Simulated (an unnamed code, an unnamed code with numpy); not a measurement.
# AgI: photoexcited carriers and the lattice, part 3 of 3

Wanted: the softening of AgI under strong photoexcitation. The cell was relaxed beforehand at this level; its volume lies 12.6 % under that of the starting entry.

unnamed code; DFT LDA, scalar-relativistic, plane waves, PAW.

So far. Step 6 (Phonons, excited electrons 0.02 e/cell): The highest branch reaches 120 cm⁻¹ on this path, at X. No branch goes imaginary on this path. The relaxed cell has a = 5.899 Å (conventional setting).

## Step 8: Phonons, excited electrons 0.08 e/cell

Input file input.yaml:

```yaml
crystal:
  lattice:
    - [0.0, 2.9495266806, 2.9495266806]
    - [2.9495266806, 0.0, 2.9495266806]
    - [2.9495266806, 2.9495266806, 0.0]
  atoms:
    - { symbol: Ag, position: [0.0, 0.0, 0.0] }
    - { symbol: I, position: [0.5, 0.5, 0.5] }
kpoints:
  mp_grid: { grid: [10, 10, 10] }
hamiltonian:
  xc: lda
scf:
  occupations: { method: fermi_dirac, width: 0.1, conduction_electrons: 0.08 }
  n_extra_bands: 8
output:
  eigenvalues: true
phonons:
  method: fd
  supercell: [2, 2, 2]
  temperatures: { t_max: 1000, t_step: 50 }
  qpath:
    path:
      - [[0.0, 0.0, 0.0], [0.5, 0.0, 0.5], [0.625, 0.25, 0.625]]
      - [[0.375, 0.375, 0.75], [0.0, 0.0, 0.0], [0.5, 0.5, 0.5], [0.5, 0.25, 0.75], [0.5, 0.0, 0.5]]
    npoints: 10
```

Command:

```console
$ dft run input.yaml --threads 4 --pin off --max-ram 8192MiB --backend cpu --events-out ev --progress --plain --runs-dir out
```

Numbers of over 12 decimals in the logs are rounded to 6 here.

Output:

```text
[...]
Crystal: 2 atoms, lattice volume = 51.320 Å³
Basis set: ecut = 420 eV, 965 PW (Γ)
Bands: 27, of which v1, the nominal top of the filled ones, is band 18 counted from 1 (17 counted from 0)
Symmetry: 48 space group operations
k-points: 47 of 1000
[...]
SCF iter   1: F=—  HF=-14814.862796 eV  |F-HF|=—  |Δ(HF+E_count)|=         —  Δρ=4.86e-2  dr2=1.93e0  ethr=3.10e-3  ⟨swp⟩=6.1  Hψ=5954  notcnv=0  defer=37
[...]
k-point 9: bands = [... 14 lower, -43.5562, -43.5562, -43.5561, -43.5561, -43.5561, -43.5560, -43.5559, -43.5559, ... 194 higher]
[...]
ASR residual: 2.268e-4 → 0.000e0 eV/Å²; symmetrization residual: 4.885e-5 eV/Å²
  largest component of a force at the reference: 1.9e-28 eV/Å
  ASR residual per site (eV/Å²): 1.40e-4 2.27e-4
  Γ frequencies (cm⁻¹): 0.00 0.00 0.00 84.08 84.08 84.08
[...]
[key lines of the parts left out:]
SCF converged after 2 iterations
Free energy (F): -118513.547871 eV
Fermi energy:    11.385325 (holes 10.879346, electrons 11.891304) eV
```

It took 70 s on 4 threads of Arm Neoverse V2, shared host; peak memory 2.7 GiB; 4.6 min of CPU time.

No LO-TO term. Phonon branches along the path, in cm⁻¹:

```
    point  branch 1  branch 2  branch 3  branch 4  branch 5  branch 6
        Γ         0         0         0        84        84        84
  halfway        32        32        71        89        94        94
        X        37        37        54       103       103       123
  halfway        40        46        55       100       104       122
        U        46        55        64        93       106       117
jump to K        46        55        64        93       106       117
  halfway        38        52        72        78        97        97
        Γ         0         0         0        84        84        84
  halfway        38        38        69        81        81       100
        L        63        63        72        72        96       116
  halfway        55        56        78        80       101       115
        W        52        52        72        85       113       113
  halfway        43        53        55        97       106       120
        X        37        37        54       103       103       123
```

The phonon branches as a text plot (rows in cm⁻¹):

```
    121 |           ******                                   ****
    116 |         **      **                   **************
    110 |        *          *                 *         ** **
    105 |            **********              *         *     ****
    100 |       ***** ***      *            *        **       ***
     95 |      **        **     **         *    *****        *
     90 |   ****                  ***    **    *            *
     85 |***               * ***    ********  *         ****
     80 |   ***             *   * ***       ***      ***
     74 |                  *     *             ******  ****
     69 |    ****            *****          *              *
     64 |        *        *                      **         *
     59 |         **     *   ***           *   **  ****      *
     54 |   *       *********   * **                  ***********
     49 |              *  ** **               *            ** *
     44 |               **     * *        *  *               **
     38 |  *     *******        *   *       *                  **
     33 |      **                ***       *
     28 |    **                          *
     23 |   *                     ***     *
     18 | *                         **   *
     13 |  *                         *  *
      8 | *                          *  *
      3 |*                            **
         Γ           X  U|K            Γ         L        W     X
```

On this path the spectrum ends at 123 cm⁻¹ (at X). No branch goes imaginary on this path.

## Step 9: Self-consistent run, excited carriers

input.yaml, the sections that differ from step 8:

```yaml
scf:
  occupations: { method: fermi_dirac, width: 0.1, conduction_electrons: 0.2 }
  n_extra_bands: 8
output:
  forces: true
  stress: true
  eigenvalues: true
  populations: true
# crystal, kpoints, hamiltonian: as in step 8
# phonons: removed
```

Output:

```text
[...]
Crystal: 2 atoms, lattice volume = 51.320 Å³
Basis set: ecut = 420 eV, 965 PW (Γ)
Bands: 27, of which v1, the nominal top of the filled ones, is band 18 counted from 1 (17 counted from 0)
Symmetry: 48 space group operations
[...]
k-points: 47 of 1000
[...]
k-point 2: bands = [... 14 lower, 7.2493, 7.9850, 9.8535, 9.8535, 13.5799, 17.1192, 17.8764, 17.8764, ... 5 higher]
  k-point 46: bands = [... 14 lower, 7.6720, 7.7722, 7.9056, 8.4492, 13.5574, 17.2269, 17.2494, 18.4622, ... 5 higher]
--- Löwdin populations: 2 sites ---
  site symbol       q [e]
     0     Ag     18.6515
     1      I     17.2039
  spilling = 0.004017 (of n_electrons = 36.000000)
[key lines of the parts left out:]
SCF converged after 8 iterations
Free energy (F): -14814.020246 eV
Fermi energy:    11.530899 (holes 10.652690, electrons 12.409108) eV
P = ⅓ Tr σ = -0.9703 GPa (-9.703 kbar)
```

Elapsed: 1.1 s, on 4 threads; peak memory 0.35 GiB; 3.7 s of CPU time.

## Step 10: Phonons, excited electrons 0.2 e/cell

input.yaml, the sections that differ from step 9:

```yaml
output:
  eigenvalues: true
phonons:
  method: fd
  supercell: [2, 2, 2]
  temperatures: { t_max: 1000, t_step: 50 }
  qpath:
    path:
      - [[0.0, 0.0, 0.0], [0.5, 0.0, 0.5], [0.625, 0.25, 0.625]]
      - [[0.375, 0.375, 0.75], [0.0, 0.0, 0.0], [0.5, 0.5, 0.5], [0.5, 0.25, 0.75], [0.5, 0.0, 0.5]]
    npoints: 10
# crystal, kpoints, hamiltonian, scf: as in step 9
```

Output:

```text
[...]
Crystal: 2 atoms, lattice volume = 51.320 Å³
Basis set: ecut = 420 eV, 965 PW (Γ)
Bands: 27, of which v1, the nominal top of the filled ones, is band 18 counted from 1 (17 counted from 0)
Symmetry: 48 space group operations
k-points: 47 of 1000
[...]
SCF iter   1: F=—  HF=-14814.733077 eV  |F-HF|=—  |Δ(HF+E_count)|=         —  Δρ=4.91e-2  dr2=2.08e0  ethr=3.10e-3  ⟨swp⟩=6.1  Hψ=5954  notcnv=0  defer=37
[...]
k-point 9: bands = [... 14 lower, -43.6156, -43.6155, -43.6154, -43.6154, -43.6154, -43.6153, -43.6152, -43.6152, ... 194 higher]
[...]
ASR residual: 2.119e-5 → 0.000e0 eV/Å²; symmetrization residual: 1.380e-4 eV/Å²
  largest component of a force at the reference: 1.6e-28 eV/Å
  ASR residual per site (eV/Å²): 2.12e-5 1.30e-5
  Γ frequencies (cm⁻¹): 0.00 0.00 0.00 94.82 94.82 94.82
[...]
[key lines of the parts left out:]
SCF converged after 2 iterations
Free energy (F): -118512.161971 eV
Fermi energy:    11.530896 (holes 10.652686, electrons 12.409107) eV
```

Run time: 72 s. Hardware: 4 threads; peak memory 2.7 GiB.

## Step 11: The series

This step: DFT LDA, scalar-relativistic, plane waves, PAW (unnamed code with numpy post-processing).

At the cell of the ground state; adiabatic phonons, no LO-TO term. Series, by row:

```
x electrons a cell held in the conduction bands (e/cell)  carriers (cm^-3)  pressure change (GPa)  gap between the band sets (eV)  Fermi level - valence top (eV)  largest force component (eV/Å)  highest Γ mode (cm⁻¹)  lowest optical Γ mode (cm⁻¹)  lowest mode off Γ (cm⁻¹)
                                                       0                 0                  -0.05                          0.1594                               -                               0                   75.4                          75.4                      16.7
                                                    0.02           3.90e20                 -0.147                          0.1661                               -                               0                   77.2                          77.2                      33.8
                                                    0.08           1.56e21                 -0.512                          0.1944                               -                               0                   84.1                          84.1                      37.4
                                                     0.2           3.90e21                  -0.98                          0.2468                               -                               0                   94.8                          94.8                      41.4
```

Frequency against x electrons a cell held in the conduction bands:

```
x electrons a cell held in the conduction bands (e/cell)  highest Γ mode (cm⁻¹)  lowest optical Γ mode (cm⁻¹)  lowest mode off Γ (cm⁻¹)
                                                  0.0000                   75.4                          75.4                      16.7
                                                  0.0200                   77.2                          77.2                      33.8
                                                  0.0800                   84.1                          84.1                      37.4
                                                  0.2000                   94.8                          94.8                      41.4
```

## Step 12: Outcome

| Property | Result |
| --- | --- |
| x electrons a cell held in the conduction bands (e/cell), first and last | 0 and 0.2 |
| carriers (cm^-3), first and last | 0 and 3.90e21 |
| pressure change (GPa), first and last | -0.05 and -0.98 |
| gap between the band sets (eV), first and last | 0.1594 and 0.2468 |
| highest Γ mode (cm⁻¹), first and last | 75.4 and 94.8 |
| lowest optical Γ mode (cm⁻¹), first and last | 75.4 and 94.8 |
| lowest mode off Γ (cm⁻¹), first and last | 16.7 and 41.4 |

What this shows: With 0.2 excited electrons a cell the highest zone-centre frequency rises by 25.7 %. The highest zone-centre frequency goes from 75 to 95 cm⁻¹ at the last point. The lowest frequency off the zone centre on the q-mesh goes from 17 to 41 cm⁻¹ at the last point. At the last point the carriers lower the mean pressure on the clamped cell by 1.0 GPa. Frequencies are ranked by size, not followed by pattern, so where modes cross a single mode can soften far more than these figures show. The ions stay at their ground-state places. The gap column is the Kohn–Sham value and leaves out the change in screened exchange among the carriers. Electrons and holes keep separate Fermi levels, as after a light pulse and before recombination. Spin–orbit coupling is left out, which can shift and split bands of the heavier elements.

[Launcher and loader lines and one remark on files are left out of these logs.]

[Logs are printed without paths, hosts, clocks, repeated set-up lines and the standing remarks that a program may print on its own settings, such as how far it seeks lower states.]

[Hosts, paths, dates, database ids (printed as entryN), source tags and the programs' standing remarks are cut or masked in the printed files.]
